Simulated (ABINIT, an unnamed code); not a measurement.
# Quasiparticle gap of Diamond (Fd-3m, 2 atoms a cell) in ABINIT, part 3 of 3

How does a plane-wave GW calculation on Diamond (Fd-3m, 2 atoms a cell) run from the first input to the gap?

ABINIT 10.8.3.22 (patched build); LDA and many-body steps on it, plane waves. Known limits of the many-body steps: not at the basis limit; coarse k mesh.

So far. Step 4 (Empty states on the mesh, 6×6×6 mesh, 82 bands): On this mesh the gap is 4.162 eV. Step 5 (Screening, 6×6×6 mesh, 76 bands, screening to 217.7 eV): Local fields lower ε∞ by 7 %. On a Γ-centred mesh this coarse the value itself is usually too large, while a short band sum pulls it down.

### 6. Self-energy, 6×6×6 mesh, 76 bands, screening to 217.7 eV

The self-energy is evaluated for the states that the input lists, and the levels follow from it, in one-shot runs by the linearised quasiparticle equation.

This step: G0W0 on LDA, plane waves, norm-conserving pseudopotentials.

Input file run.abi:

```
acell 3*1.0 Angstrom
rprim 
  -0.000000000000 1.783370000000 1.783370000000
  1.783370000000 -0.000000000000 1.783370000000
  1.783370000000 1.783370000000 0.000000000000
ntypat 1
znucl 6
natom 2
typat 1 1
xred 
  -0.000000000000 0.000000000000 0.000000000000
  0.250000000000 0.250000000000 0.250000000000
pp_dirpath "pseudos"
pseudos "C.upf"
ecut 37
ngkpt 6 6 6
nshiftk 1
shiftk 0 0 0
kptopt 1
chksymbreak 0
istwfk *1
occopt 1
irdwfk 1
optdriver 4
nband 76
gwcalctyp 0
ecutsigx 37
symsigma 1
nkptgw 2
kptgw 
  0.0000000000 0.0000000000 0.0000000000
  0.3333333333 0.3333333333 0.0000000000
bdgw 
  2 7
  3 6
ecuteps 8
irdscr 1
ppmodel 1
indata_prefix "in"
outdata_prefix "out"
tmpdata_prefix "tmp"
```

Started as:

```
$ abinit run.abi > log
```

Numbers of over 12 decimals in the logs are rounded to 6 here.

What it wrote:

```text
.Version 10.8.3.22 of ABINIT. v10.8.2 released Aug 2026.

 Symmetries : space group Fd -3 m (#227); Bravais cF (face-center cubic)
[... echo of the input left out ...]
== DATASET  1 ==================================================================
-   mpi_nproc: 1, omp_nthreads: -1 (-1 if OMP is not activated)

--- !DatasetInfo
iteration_state: {dtset: 1, }
dimensions: {natom: 2, nkpt: 16, mband: 76, nsppol: 1, nspinor: 1, nspden: 1, mpw: 869, }
cutoff_energies: {ecut:  37.0, pawecutdg:  -1.0, }
electrons: {nelect:   8.00000000E+00, charge:   0.00000000E+00, occopt:   1.00000000E+00, tsmear:   1.00000000E-02, }

 SIGMA: Calculation of the GW corrections

 Based on a program developped by R.W. Godby, V. Olevano, G. Onida, and L. Reining.
 Incorporated in ABINIT by V. Olevano, G.-M. Rignanese, and M. Torrent.
.Using double precision arithmetic ; gwpc =  8

[... cell and pseudopotentials left out ...]
--------------------------------------------------------------------------------

 ==== K-mesh for the wavefunctions ====
 Number of points in the irreducible wedge :    16
[... list of points left out ...]
 Together with 48 symmetry operations and time-reversal symmetry
 yields   216 points in the full Brillouin Zone.

 ==== Q-mesh for screening function ====
 Number of points in the irreducible wedge :    16
[... list of points left out ...]
 Together with 48 symmetry operations and time-reversal symmetry
 yields   216 points in the full Brillouin Zone.

 vcoul_init : cutoff-mode = AUXILIARY_FUNCTION
 q-points for optical limit:   1
     1)      0.000010    0.000020    0.000030
 setmesh: FFT mesh size selected  =    32x   32x   32
          total number of points  =        32768

 Number of electrons calculated from density =    8.0000; Expected =    8.0000
 average of density, n =  0.104505
 r_s =    1.3170
 omega_plasma =   31.1835 [eV]

 === KS Band Gaps ===
  >>>> For spin  1
   Minimum direct gap =   5.5609 [eV], located at k-point      :   0.0000  0.0000  0.0000
   Fundamental gap    =   4.1619 [eV], Top of valence bands at :   0.0000  0.0000  0.0000
                                       Bottom of conduction at :   0.3333  0.3333  0.0000
 SIGMA fundamental parameters:
 PLASMON POLE MODEL  1
 number of plane-waves for SigmaX                  869
 number of plane-waves for SigmaC and W             65
 number of plane-waves for wavefunctions           869
 number of bands                                    76
 number of independent spin polarizations            1
 number of spinorial components                      1
 number of k-points in IBZ                          16
 number of q-points in IBZ                          16
 number of symmetry operations                      48
 number of k-points in BZ                          216
 number of q-points in BZ                          216
 number of frequencies for dSigma/dE                 9
 frequency step for dSigma/dE [eV]                0.25
 number of omega for Sigma on real axis              0
 max omega for Sigma on real axis  [eV]           0.00
 zcut for avoiding poles [eV]                     0.10

 EPSILON^-1 parameters (SCR file):
 dimension of the eps^-1 matrix on file             65
 dimension of the eps^-1 matrix used                65
 number of plane-waves for wavefunctions           869
 number of bands                                    76
 number of q-points in IBZ                          16
 number of frequencies                               2
 number of real frequencies                          1
 number of imag frequencies                          1

 matrix elements of self-energy operator (all in [eV])

 Perturbative Calculation

--- !SelfEnergy_ee
iteration_state: {dtset: 1, }
kpoint     : [   0.000,    0.000,    0.000, ]
spin       : 1
KS_gap     :    5.561
QP_gap     :    7.340
Delta_QP_KS:    1.780
data: !SigmaeeData |
     Band     E0 <VxcDFT>   SigX SigC(E0)      Z dSigC/dE  Sig(E)    E-E0       E
        2  10.035 -16.825 -19.311   1.580   0.830  -0.205 -17.576  -0.752   9.284
        3  10.035 -16.825 -19.311   1.580   0.830  -0.205 -17.576  -0.752   9.284
        4  10.035 -16.825 -19.311   1.580   0.830  -0.205 -17.576  -0.752   9.284
        5  15.596 -15.621  -9.487  -4.897   0.831  -0.203 -14.593   1.028  16.624
        6  15.596 -15.621  -9.487  -4.897   0.831  -0.203 -14.593   1.028  16.624
        7  15.596 -15.621  -9.487  -4.897   0.831  -0.203 -14.593   1.028  16.624

--- !SelfEnergy_ee
iteration_state: {dtset: 1, }
kpoint     : [   0.333,    0.333,    0.000, ]
spin       : 1
KS_gap     :    9.488
QP_gap     :   11.236
Delta_QP_KS:    1.748
data: !SigmaeeData |
     Band     E0 <VxcDFT>   SigX SigC(E0)      Z dSigC/dE  Sig(E)    E-E0       E
        3   4.709 -15.944 -20.324   3.100   0.817  -0.224 -16.989  -1.045   3.664
        4   4.709 -15.944 -20.324   3.100   0.817  -0.224 -16.989  -1.045   3.664
        5  14.197 -14.412  -8.811  -4.764   0.840  -0.191 -13.709   0.703  14.900
        6  17.756 -13.422  -7.015  -5.485   0.840  -0.190 -12.648   0.774  18.531

== END DATASET(S) ==============================================================
================================================================================

 -outvars: echo values of variables after computation  --------
           etotal      0.0000000000E+00
            nband          76
             nkpt          16
          spgroup         227
 [... the other variables as echoed above ...]

 Calculation completed.
```

Numbers from this step:

```
G0W0 gap on the points computed              : 5.616 eV
starting gap on the mesh                     : 4.162 eV
k of the valence top                         : 0, 0, 0
k of the conduction bottom                   : 0.3333, 0.3333, 0
Z at the valence top                         : 0.83
Z at the conduction bottom                   : 0.84
least direct G0W0 gap on the computed points : 7.340 eV
```

The gap on the mesh goes from 4.16 eV to 5.62 eV, a correction of +1.45 eV.

Limits: finite bands, cutoff and mesh; coarse k mesh. v1 is the top filled band, c1 the lowest empty one. The levels before and after the correction (eV, zero at the valence-band top of each column):

|  | conduction bottom | valence top |
| --- | --- | --- |
| Kohn-Sham | 4.16 | 0.00 |
| G0W0 | 5.62 | 0.00 |

|  | level | energy (eV) |
| --- | --- | --- |
| Kohn-Sham | Γ v3-v1 | 0.000 |
| Kohn-Sham | Γ c1-c3 | 5.561 |
| Kohn-Sham | (0.333 0.333 0) v2-v1 | -5.326 |
| Kohn-Sham | (0.333 0.333 0) c1 | 4.162 |
| Kohn-Sham | (0.333 0.333 0) c2 | 7.721 |
| G0W0 | Γ v3-v1 | 0.000 |
| G0W0 | Γ c1-c3 | 7.340 |
| G0W0 | (0.333 0.333 0) v2-v1 | -5.620 |
| G0W0 | (0.333 0.333 0) c1 | 5.616 |
| G0W0 | (0.333 0.333 0) c2 | 9.247 |

### 8. Summary of results

```
LDA gap              : 4.14 eV, indirect
G0W0 gap on the mesh : 5.62 eV
GW settings          : 6×6×6 mesh, 76 bands, screening to 217.7 eV, Godby-Needs plasmon pole
known limits         : not at the basis limit; coarse k mesh
```

**Reading.** G0W0 moves the gap on the mesh from 4.16 eV to 5.62 eV (+1.45 eV), with Z of 0.83 and 0.84 at the edges. Local fields lower the RPA ε∞ on this mesh from 6.23 to 5.80; a Γ-centred mesh this coarse tends to raise both, most where the direct gap is narrow, while a short band sum lowers them. Only 2 of the mesh's irreducible points were corrected, so a valley elsewhere could overtake. The dearest step here is «screening». Against experiment, by G0W0@LDA: the gap of 5.60 eV lies +0.13 eV from the measured 5.47 eV (kind not stated, quoted 2024); the gap of 5.60 eV lies +0.10 eV from the measured 5.5 eV (kind not stated, quoted 2019). The calculation has static nuclei and no excitons; a measured gap holds zero-point and thermal motion, which mostly lowers it. Bands and cutoff are finite, so the gap is not at the basis limit. The miss can reach some tenths of an eV and take either sign; the mesh is an error of its own. In the G0W0 run levels were corrected at 2 k points alone, so a gap called «on the mesh» is the least over those, and an edge elsewhere would be missed. The 6×6×6 mesh is coarse for this cell, which bears on the long-range parts of exchange and screening.

[Paths, hosts, dates, memory and timing lines, banners, echoed tables and standing remarks are left out of the program output.]

[Logs are printed without paths, hosts, clocks, repeated set-up lines and the standing remarks that a program may print on its own settings, such as how far it seeks lower states.]

[Runs of the session that timed out or met a known fault of the program may be left out.]

[Hosts, paths, dates, database ids (printed as entryN), source tags and the programs' standing remarks are cut or masked in the printed files.]

[G0W0 gaps are taken among the corrected bands and points alone; a level outside them can change the order at an edge.]

[Where the unnamed code stands beside ABINIT at settings called matched, ABINIT's density can come from a denser mesh and the files from another edition; pairs whose starting gaps differed by over 0.03 eV were left out, so agreement reads better than it is.]
